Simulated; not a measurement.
## Optical response of a layer of Lu2CF2 (model structure)

Wanted: the polarisability per area and the absorbance of a Lu2CF2 (model structure) sheet. The structure is a model built here, which may or may not match a known phase.

Program: an electronic-structure code. Level of theory: DFT, PBE, plane-wave PAW, default files, scalar-relativistic, independent-particle optical response without local fields. Results are calculated unless marked as measured.

## Step 1: Starting point

The cell holds 5 atoms: 2 Lu, 2 F and 1 C. Its edges and angles: a = 3.143 Å, b = 3.143 Å, c = 34.341 Å, α = 90.0°, β = 90.0°, γ = 60.0°. All Cl replaced by F in a single layer of Lu2CCl2. Vacuum lies along c. The height across the vacuum is the one that the program set for its solve, not the one typed.

## Step 2: Relaxation

The structure was built or cut out here, so it is relaxed before any spectrum is computed.

This step: DFT, PBE, plane-wave PAW, default files, scalar-relativistic, relaxation.

input.yaml

```yaml
crystal:
  lattice:
    - [3.14258269, 0.0, 0.0]
    - [1.57129134, 2.72155644, 0.0]
    - [0.0, 0.0, 22.01544177]
  atoms:
    - { symbol: Lu, position: [0.66666667, 0.66666667, 0.55127201] }
    - { symbol: Lu, position: [0.33333333, 0.33333333, 0.44872799] }
    - { symbol: F, position: [0.66666667, 0.66666667, 0.38030197] }
    - { symbol: F, position: [0.33333333, 0.33333333, 0.61969803] }
    - { symbol: C, position: [0.0, 0.0, 0.5] }
  periodic: [true, true, false]
kpoints:
  mp_grid: { grid: [10, 10, 1] }
scf:
  occupations: { method: fermi_dirac, width: 0.05 }
hamiltonian:
  xc: pbe
  pseudopotentials: { kind: paw }
output:
  forces: true
  stress: true
relax:
  f_tol: 0.02
  max_steps: 50
  cell: {}
```

Started as:

```sh
dft run input.yaml --threads 4 --pin off --max-ram 8192MiB --backend cpu --events-out ev --progress --plain --runs-dir out
```

Numbers of over 12 decimals in the logs are rounded to 6 here.

What it wrote:

```text
Warning: crystal.periodic: the lattice vector that does not repeat stood 0.000° off the slab's normal, 22.015 Å along it as the deck builds it. The run solves the slab on a vector along the normal, 34.341 Å long, with every atom where it was (on the deck's vector they left 16.75 Å outside them, and the widest stretch free of ions among them is 1.51 Å). A fractional position that the run reports is one of the run's ce [...]
crystal.periodic: the lattice vector that does not repeat stood 0.000° off the slab's normal, 22.015 Å along it as the deck builds it. The run solves the slab on a vector along the normal, 34.341 Å long, with every atom where it was (on the deck's vector they left 16.75 Å outside them, and the widest stretch free of ions among them is 1.51 Å). A fractional position that the run reports is one of the run's cell, which [...]
Engine: dft, x86_64-unknown-linux-gnu
Pseudopotentials: kind: paw
Pseudopotential: Lu, paw, valence charge 25, recommended cutoff 420 eV (normal), Lu.paw
Pseudopotential: F, paw, valence charge 7, recommended cutoff 420 eV (normal), F.paw
Pseudopotential: C, paw, valence charge 4, recommended cutoff 420 eV (normal), C.paw
Functional definition: PBE
  parameter kappa = 0.804
  parameter beta = 0.066725
  exchange = pbe_x(kappa = kappa, mu = beta*pi^2/3)
  correlation = pbe_c(beta = beta)
Crystal: 5 atoms, lattice volume = 293.707 Å³
Basis set: ecut = 420 eV, 5683 PW (Γ), exchange–correlation on 48×48×480 points (8 copies of the dense FFT grid, shifted against one another)
Bands: 41, of which v1, the nominal top of the filled ones, is band 34 counted from 1 (33 counted from 0)
Symmetry: 12 space group operations
Space group: P-3m1 (ITA 164), of the structure as read, at distance tolerance 6.6e-5 Å
k-points: 14 of 100
Non-local potential: Lu, projectors of the file, l = 0: 3, l = 1: 2, l = 2: 2, l = 3: 3
Non-local potential: F, projectors of the file, l = 0: 2, l = 1: 2, l = 2: 1
Non-local potential: C, projectors of the file, l = 0: 2, l = 1: 2, l = 2: 1
PAW form: soft (Blöchl's): semilocal exchange-correlation on the pseudo side does not see the compensation charge
PAW one-centre angular grid: Lu, 590 points (default); XC on 64 Gauss nodes
PAW one-centre angular grid: F, 110 points (default); XC on 64 Gauss nodes
PAW one-centre angular grid: C, 110 points (default); XC on 64 Gauss nodes
Initial density: superposition of atomic densities (neutral atoms: chi_scale 0, normalization atom), corrected by the library's trained network
Initial wavefunctions: pseudopotential atomic-orbital guess
Functional: x = pbe(κ = 0.804, μ = 0.219515), c = pbe(β = 0.066725)
SCF iter   1: F=—  HF=-31335.353735 eV  |F-HF|=—  |Δ(HF+E_count)|=         —  Δρ=4.41e-3  dr2=1.51e-1  ethr=1.77e-3  ⟨swp⟩=12.3  Hψ=3980  notcnv=0  defer=7
preconditioner: auto → Resta (q_TF=auto, 2.138 Å⁻¹)  ε∞=2.4  [insulator: Δε(μ)=0.853 eV  Ē_g=14.529 eV  σ=0.050 eV  W_gap=1.00  n_scr=22 (ndim 8)  ℏωp=17.3 eV  f_vac=0.782  D(μ)=0.00/eV (n_scr^D=0)  ε∞_Penn≈2.4  vacuum switching on, ρ_ref=1.5e-2 e/Å³]
SCF iter   2: F=—  HF=-31335.328131 eV  |F-HF|=—  |Δ(HF+E_count)|=   2.56e-2  Δρ=3.38e-3  dr2=2.06e-2  ethr=2.22e-4  ⟨swp⟩=5.7  Hψ=1655  notcnv=0  defer=27
SCF iter   3: F=—  HF=-31335.324395 eV  |F-HF|=—  |Δ(HF+E_count)|=   3.74e-3  Δρ=1.00e-3  dr2=3.58e-3  ethr=3.02e-5  ⟨swp⟩=3.4  Hψ=1469  notcnv=0  defer=27
SCF iter   4: F=—  HF=-31335.323826 eV  |F-HF|=—  |Δ(HF+E_count)|=   5.70e-4  Δρ=5.12e-4  dr2=7.00e-4  ethr=5.26e-6  ⟨swp⟩=2.7  Hψ=1195  notcnv=0  defer=27
SCF iter   5: F=—  HF=-31335.323654 eV  |F-HF|=—  |Δ(HF+E_count)|=   1.72e-4  Δρ=1.68e-4  dr2=5.54e-5  ethr=1.03e-6  ⟨swp⟩=3.9  Hψ=1659  notcnv=0  defer=27
SCF iter   6: F=—  HF=-31335.323535 eV  |F-HF|=—  |Δ(HF+E_count)|=   1.19e-4  Δρ=9.66e-5  dr2=1.27e-5  ethr=8.15e-8  ⟨swp⟩=3.8  Hψ=1614  notcnv=0  defer=27
SCF iter   7: F=—  HF=-31335.323537 eV  |F-HF|=—  |Δ(HF+E_count)|=   2.30e-6  Δρ=3.01e-5  dr2=2.03e-6  ethr=1.87e-8  ⟨swp⟩=3.3  Hψ=1312  notcnv=0  defer=27
SCF iter   8: F=—  HF=-31335.323537 eV  |F-HF|=—  |Δ(HF+E_count)|=   1.67e-7  Δρ=8.95e-6  dr2=2.02e-7  ethr=2.99e-9  ⟨swp⟩=2.8  Hψ=955  notcnv=0  defer=27
SCF iter   9: F=-31335.323538 eV  HF=-31335.323538 eV  |F-HF|=3.02e-8  |Δ(HF+E_count)|=   5.50e-7  Δρ=1.73e-6  dr2=5.82e-9  ethr=1.47e-10  ⟨swp⟩=8.7  Hψ=3762  notcnv=0
SCF 1 converged in 9 iterations: F = -31335.323538 eV  dr2 = 5.82e-9
  greatest PAW one-centre occupation: 0.998 electrons in one spin orbital (limit 2), on the Lu atom at site 1 (counted from 0), in its partial waves of l = 0
relax step   1: F+E_penalty+E_count = -31335.32353785 eV  Δ(F+E_penalty+E_count) = +0.000e0 eV  max|allowed force component| = 9.220e0 eV/Å  Δτ_max = 0.0000 Å  P = +35.399 N/m  Ω = 293.707 Å³  fix = [c, alpha, beta]  reactions: c +0.000 N/m  (9 SCF iters, dr2 threshold 1.00e-7 eV, accepted)
Crystal: 5 atoms, lattice volume = 301.238 Å³
Basis set: ecut = 420 eV, 5911 PW (Γ), exchange–correlation on 48×48×480 points (8 copies of the dense FFT grid, shifted against one another)
Initial density: handed on by an earlier stage of this run
Initial wavefunctions: those handed on with the density
iter 1 solved again at ethr=1.09e-3 eV; its pass at ethr=3.10e-3 eV (dr2=7.39e-1 eV) is discarded
SCF iter   1: F=—  HF=-31337.842649 eV  |F-HF|=—  |Δ(HF+E_count)|=         —  Δρ=1.46e-2  dr2=7.41e-1  ethr=1.09e-3  ⟨swp⟩=2.0  Hψ=4885  notcnv=0
preconditioner: auto → LDOS  [insulator: Δε(μ)=0.125 eV  Ē_g=14.783 eV  σ=0.050 eV  W_gap=0.53  n_scr=22 (ndim 8)  ℏωp=17.1 eV  f_vac=0.777  D(μ)=0.63/eV (n_scr^D=6)  ε∞_Penn≈2.3  β→1.0]
SCF iter   2: F=—  HF=-31337.768737 eV  |F-HF|=—  |Δ(HF+E_count)|=   7.39e-2  Δρ=9.20e-3  dr2=2.89e-1  ethr=1.09e-3  ⟨swp⟩=7.4  Hψ=2222  notcnv=0  defer=20
preconditioner: auto → Resta (q_TF=auto, 2.129 Å⁻¹)  ε∞=2.5  [insulator: Δε(μ)=0.485 eV  Ē_g=14.113 eV  σ=0.050 eV  W_gap=0.98  n_scr=22 (ndim 8)  ℏωp=17.1 eV  f_vac=0.783  D(μ)=0.03/eV (n_scr^D=0)  ε∞_Penn≈2.5  vacuum switching on, ρ_ref=1.4e-2 e/Å³  β→0.5]
SCF iter   3: F=—  HF=-31337.655777 eV  |F-HF|=—  |Δ(HF+E_count)|=   1.13e-1  Δρ=2.66e-3  dr2=1.43e-2  ethr=4.25e-4  ⟨swp⟩=5.4  Hψ=1792  notcnv=0  defer=21
SCF iter   4: F=—  HF=-31337.642124 eV  |F-HF|=—  |Δ(HF+E_count)|=   1.37e-2  Δρ=1.23e-3  dr2=2.38e-3  ethr=2.10e-5  ⟨swp⟩=4.1  Hψ=1959  notcnv=0  defer=21
SCF iter   5: F=—  HF=-31337.642983 eV  |F-HF|=—  |Δ(HF+E_count)|=   8.59e-4  Δρ=2.62e-4  dr2=1.35e-4  ethr=3.51e-6  ⟨swp⟩=3.0  Hψ=1286  notcnv=0  defer=21
[...]
SCF iter   7: F=—  HF=-31338.389140 eV  |F-HF|=—  |Δ(HF+E_count)|=   3.41e-6  Δρ=2.49e-5  dr2=1.64e-6  ethr=2.83e-8  ⟨swp⟩=2.6  Hψ=1058  notcnv=0  defer=21
SCF iter   8: F=-31338.389141 eV  HF=-31338.389141 eV  |F-HF|=1.96e-7  |Δ(HF+E_count)|=   9.16e-7  Δρ=7.50e-6  dr2=1.25e-7  ethr=7.35e-10  ⟨swp⟩=7.9  Hψ=3616  notcnv=0
SCF 3 converged in 8 iterations: F = -31338.389141 eV  dr2 = 1.25e-7
relax step   3: F+E_penalty+E_count = -31338.38914108 eV  Δ(F+E_penalty+E_count) = -7.462e-1 eV  max|allowed force component| = 5.715e-1 eV/Å  Δτ_max = 0.1296 Å  P = +10.424 N/m  Ω = 330.911 Å³  energy of the carried Pulay correction = -2.718e-2 eV  fix = [c, alpha, beta]  reactions: c +0.000 N/m  (8 SCF iters, dr2 threshold 5.00e-7 eV, accepted)
[... from here on, the SCF cycles and remarks between the steps are left out ...]
relax step   4: F+E_penalty+E_count = -31338.59826229 eV  Δ(F+E_penalty+E_count) = -2.091e-1 eV  max|allowed force component| = 1.781e-1 eV/Å  Δτ_max = 0.0213 Å  P = +1.631 N/m  Ω = 348.943 Å³  energy of the carried Pulay correction = -3.923e-2 eV  fix = [c, alpha, beta]  reactions: c +0.000 N/m  (8 SCF iters, dr2 threshold 5.00e-7 eV, accepted)
relax step   5: F+E_penalty+E_count = -31338.60629689 eV  Δ(F+E_penalty+E_count) = -8.035e-3 eV  max|allowed force component| = 2.090e-2 eV/Å  Δτ_max = 0.0238 Å  P = +0.167 N/m  Ω = 351.477 Å³  energy of the carried Pulay correction = -4.087e-2 eV  fix = [c, alpha, beta]  reactions: c +0.000 N/m  (7 SCF iters, dr2 threshold 5.00e-7 eV, accepted)
relax step   6: F+E_penalty+E_count = -31338.60621995 eV  Δ(F+E_penalty+E_count) = +7.694e-5 eV  max|allowed force component| = 1.038e-3 eV/Å  Δτ_max = 0.0030 Å  P = +0.001 N/m  Ω = 351.764 Å³  energy of the carried Pulay correction = -4.105e-2 eV  fix = [c, alpha, beta]  reactions: c +0.000 N/m  (6 SCF iters, dr2 threshold 3.00e-8 eV, accepted)
relax step   7: F+E_penalty+E_count = -31338.74578615 eV  Δ(F+E_penalty+E_count) = -1.396e-1 eV  max|allowed force component| = 1.420e-2 eV/Å  Δτ_max = 0.0000 Å  P = +2.288 N/m  Ω = 351.764 Å³  fix = [c, alpha, beta]  reactions: c +0.000 N/m  stress off target by 2.29e0 N/m on what of the cell is left free  SCF on the basis re-selected at this cell (its energy is not comparable with the rows above)  (10 SCF iters)
relax step   8: F+E_penalty+E_count = -31338.75839769 eV  Δ(F+E_penalty+E_count) = -1.261e-2 eV  max|allowed force component| = 2.092e-2 eV/Å  Δτ_max = 0.0214 Å  P = +0.388 N/m  Ω = 358.635 Å³  energy of the carried Pulay correction = -4.161e-3 eV  fix = [c, alpha, beta]  reactions: c +0.000 N/m  (7 SCF iters, dr2 threshold 5.00e-7 eV, accepted)
relax step   9: F+E_penalty+E_count = -31338.75789509 eV  Δ(F+E_penalty+E_count) = +5.026e-4 eV  max|allowed force component| = 2.154e-2 eV/Å  Δτ_max = 0.0031 Å  P = -0.021 N/m  Ω = 360.108 Å³  energy of the carried Pulay correction = -5.147e-3 eV  fix = [c, alpha, beta]  reactions: c -0.000 N/m  (6 SCF iters, dr2 threshold 1.62e-7 eV, accepted)
relax step  10: F+E_penalty+E_count = -31338.75796800 eV  Δ(F+E_penalty+E_count) = -7.291e-5 eV  max|allowed force component| = 5.924e-4 eV/Å  Δτ_max = 0.0009 Å  P = +0.003 N/m  Ω = 360.030 Å³  energy of the carried Pulay correction = -5.093e-3 eV  fix = [c, alpha, beta]  reactions: c +0.000 N/m  (5 SCF iters, dr2 threshold 2.90e-8 eV, accepted)
iter 1 solved again at ethr=1.12e-6 eV; its pass at ethr=3.10e-3 eV (dr2=7.65e-4 eV) is discarded
SCF iter   1: F=—  HF=-31338.762521 eV  |F-HF|=—  |Δ(HF+E_count)|=         —  Δρ=1.02e-4  dr2=4.84e-6  ethr=1.12e-6  ⟨swp⟩=4.8  Hψ=5798  notcnv=0
preconditioner: auto → Resta (q_TF=auto, 2.067 Å⁻¹)  ε∞=2.2  [insulator: Δε(μ)=1.170 eV  Ē_g=14.103 eV  σ=0.050 eV  W_gap=1.00  n_scr=22 (ndim 8)  ℏωp=15.7 eV  f_vac=0.788  D(μ)=0.00/eV (n_scr^D=0)  ε∞_Penn≈2.2  vacuum switching on, ρ_ref=1.4e-2 e/Å³]
SCF iter   2: F=—  HF=-31338.763049 eV  |F-HF|=—  |Δ(HF+E_count)|=   5.28e-4  Δρ=4.70e-5  dr2=1.65e-6  ethr=7.11e-9  ⟨swp⟩=3.9  Hψ=1702  notcnv=0
SCF iter   3: F=—  HF=-31338.763218 eV  |F-HF|=—  |Δ(HF+E_count)|=   1.69e-4  Δρ=2.33e-5  dr2=2.81e-7  ethr=2.43e-9  ⟨swp⟩=3.2  Hψ=1412  notcnv=0
SCF iter   4: F=—  HF=-31338.763297 eV  |F-HF|=—  |Δ(HF+E_count)|=   7.91e-5  Δρ=4.04e-6  dr2=1.62e-8  ethr=4.13e-10  ⟨swp⟩=4.2  Hψ=1831  notcnv=0
SCF iter   5: F=—  HF=-31338.763302 eV  |F-HF|=—  |Δ(HF+E_count)|=   4.20e-6  Δρ=1.41e-6  dr2=2.58e-9  ethr=2.38e-11  ⟨swp⟩=3.2  Hψ=1441  notcnv=0
SCF iter   6: F=—  HF=-31338.763302 eV  |F-HF|=—  |Δ(HF+E_count)|=   4.69e-7  Δρ=7.91e-7  dr2=2.21e-9  ethr=3.79e-12  ⟨swp⟩=3.1  Hψ=1318  notcnv=0
SCF iter   7: F=—  HF=-31338.763302 eV  |F-HF|=—  |Δ(HF+E_count)|=   5.43e-8  Δρ=2.32e-7  dr2=1.03e-10  ethr=3.25e-12  ⟨swp⟩=2.4  Hψ=932  notcnv=0
SCF iter   8: F=-31338.763302 eV  HF=-31338.763302 eV  |F-HF|=3.85e-9  |Δ(HF+E_count)|=   2.22e-9  Δρ=4.11e-8  dr2=2.98e-12  ethr=1.00e-12  ⟨swp⟩=11.3  Hψ=4854  notcnv=0
SCF 11 converged in 8 iterations: F = -31338.763302 eV  dr2 = 2.98e-12
relax step  11: F+E_penalty+E_count = -31338.76330208 eV  Δ(F+E_penalty+E_count) = -5.334e-3 eV  max|allowed force component| = 4.834e-4 eV/Å  Δτ_max = 0.0000 Å  P = +0.039 N/m  Ω = 360.030 Å³  fix = [c, alpha, beta]  reactions: c +0.000 N/m  stress off target by 3.89e-2 N/m on what of the cell is left free  SCF on the basis re-selected at this cell (its energy is not comparable with the rows above)  (8 SCF iters)
basis re-selected at this cell: Δ(F+E_penalty+E_count) = -5.334e-3 eV, ΔP = +0.036 N/m vs the last step (what re-selecting the basis moved, of the pressure what is left beyond the Pulay correction that the steps carried, after the strain that the cell walked since its last selection, with what the two solves' SCF thresholds leave and, on support functions, any second-order correction that the steps lacked; it is no m [...]
SCF converged after 8 iterations
Free energy (F): -31338.763302 eV
Harris-Foulkes:  -31338.763302 eV  (|F-HF|=3.85e-9)
Internal energy: -31338.763301 eV  (E = F + TS)
E sigma→0 (E₀):  -31338.763302 eV
Entropy (-TS):   -0.000001 eV (-0.000 meV/atom)
Fermi energy:    -3.850669 eV
--- Per-component energies (eV) ---
  E_band       = -1127.636422
  E_kinetic    = 1341.595147
  E_local      = -280356.571203  (includes V_loc(G=0)·N_el)
  E_nonlocal   = 1325.363650
  E_hartree    = 138389.615699
  E_xc         = -647.136286
  E_vxc        = -784.765895  (∫ρ·V_xc dr)
  E_paw        = -15247.765139  (= ΣΔE_a)
  E_vpaw       = 567.506082  (= ΣTr[D̂ρ^β])
  E_aug_tail   = 0.004240  (compensation charges beyond the density's cutoff)
  E_ewald      = 123856.130591
  E_smearing   = -0.000001  (= −TS)
  E_closure    = 0.000000  (closes the sum)
  Σ components = -31338.763302   (vs F -31338.763302, Δ=0.00e0)
--- Forces (eV/Å), atoms counted from 1 ---
  atom   1  Lu    -0.00000000     0.00000000    -0.00048337
  atom   2  Lu     0.00000000    -0.00000000     0.00048337
  atom   3  F      0.00000000    -0.00000000     0.00015298
  atom   4  F     -0.00000000     0.00000000    -0.00015298
  atom   5  C      0.00000000     0.00000000     0.00000000
  max |Σ_I F_I| component: 3.47e-18 eV/Å
--- 2D stress c σ (N/m, compression-positive) ---
        0.038940      -0.000000      -0.000000
       -0.000000       0.038940      -0.000000
       -0.000000      -0.000000       0.000000
  P = ½ c Tr σ = 0.0389 N/m
--- Relaxed structure (9 steps of the walk, 9 accepted, 2 SCFs on fresh bases) ---
  F+E_penalty+E_count = -31338.76330208 eV   max|allowed force component| = 4.834e-4 eV/Å   (the final SCF, on the basis selected at the relaxed cell)
  cell:  # Å, volume = 360.0299 Å³
    - [3.479354, 3.196106835022255e-9, 0]
    - [1.739677, 3.013209, 0]
    - [0, 0, 34.340820]
  atoms:
    - { symbol: Lu, position: [0.666667, 0.666667, 0.359029] }
    - { symbol: Lu, position: [0.333333, 0.333333, 0.282058] }
    - { symbol: F, position: [0.666667, 0.666667, 0.247349] }
    - { symbol: F, position: [0.333333, 0.333333, 0.393737] }
    - { symbol: C, position: [0, 0, 0.320543] }
```

Run time: 20 s. Hardware: 4 threads of Intel Xeon 6975P-C (Granite Rapids), shared host; peak memory 0.84 GiB; 72 s of CPU time.

With the open boundary the program solves in a cell lengthened to 34.3 Å along the normal; volumes below are of that cell.

The steps of the relaxation:

| step | energy less that of the first step (eV) | largest force component (eV/Å) | volume (Å³) |
| --- | --- | --- | --- |
| 1 | 0.0000 | 9.2200 | 293.71 |
| 2 | -2.3194 | 0.9622 | 301.24 |
| 3 | -3.0656 | 0.5715 | 330.91 |
| 4 | -3.2747 | 0.1781 | 348.94 |
| 5 | -3.2828 | 0.0209 | 351.48 |
| 6 | -3.2827 | 0.0010 | 351.76 |
| 7* | -3.4222 | 0.0142 | 351.76 |
| 8 | -3.4349 | 0.0209 | 358.63 |
| 9 | -3.4344 | 0.0215 | 360.11 |
| 10 | -3.4344 | 0.0006 | 360.03 |
| 11* | -3.4398 | 0.0005 | 360.03 |

Relaxation steps marked * repeat the geometry before them on a plane-wave basis chosen anew for their cell, so energy and pressure can jump there.

Forces are held to the 12 operations that the run works with; a distortion that breaks them can't arise in this run.

| cell as run | before | after | change |
| --- | --- | --- | --- |
| a (Å) | 3.143 | 3.479 | +10.7 % |
| b (Å) | 3.143 | 3.479 | +10.7 % |

The atoms that moved most (Å, along periodic axes as changes of fractional coordinates times the final cell, across vacuum about the mean position):

| atom | dx | dy | dz | length |
| --- | --- | --- | --- | --- |
| Lu2 | 0.000 | 0.000 | -0.193 | 0.193 |
| Lu1 | 0.000 | 0.000 | 0.193 | 0.193 |
| F4 | 0.000 | 0.000 | -0.122 | 0.122 |
| F3 | 0.000 | 0.000 | 0.122 | 0.122 |

Final coordinates:

```xyz
5
Lattice="3.4794 0.0000 0.0000 1.7397 3.0132 0.0000 0.0000 0.0000 34.3408" Properties=species:S:1:pos:R:3
Lu    3.4794    2.0088   12.3294
Lu    1.7397    1.0044    9.6861
F     3.4794    2.0088    8.4942
F     1.7397    1.0044   13.5213
C     0.0000    0.0000   11.0077
```

The relaxation ends with a largest force component of 4.8e-4 eV/Å.

[end of part 1 of 2]

[Logs are printed without paths, hosts, clocks, repeated set-up lines and the standing remarks that a program may print on its own settings, such as how far it seeks lower states.]

[Hosts, paths, dates, database ids (printed as entryN), source tags and the programs' standing remarks are cut or masked in the printed files.]
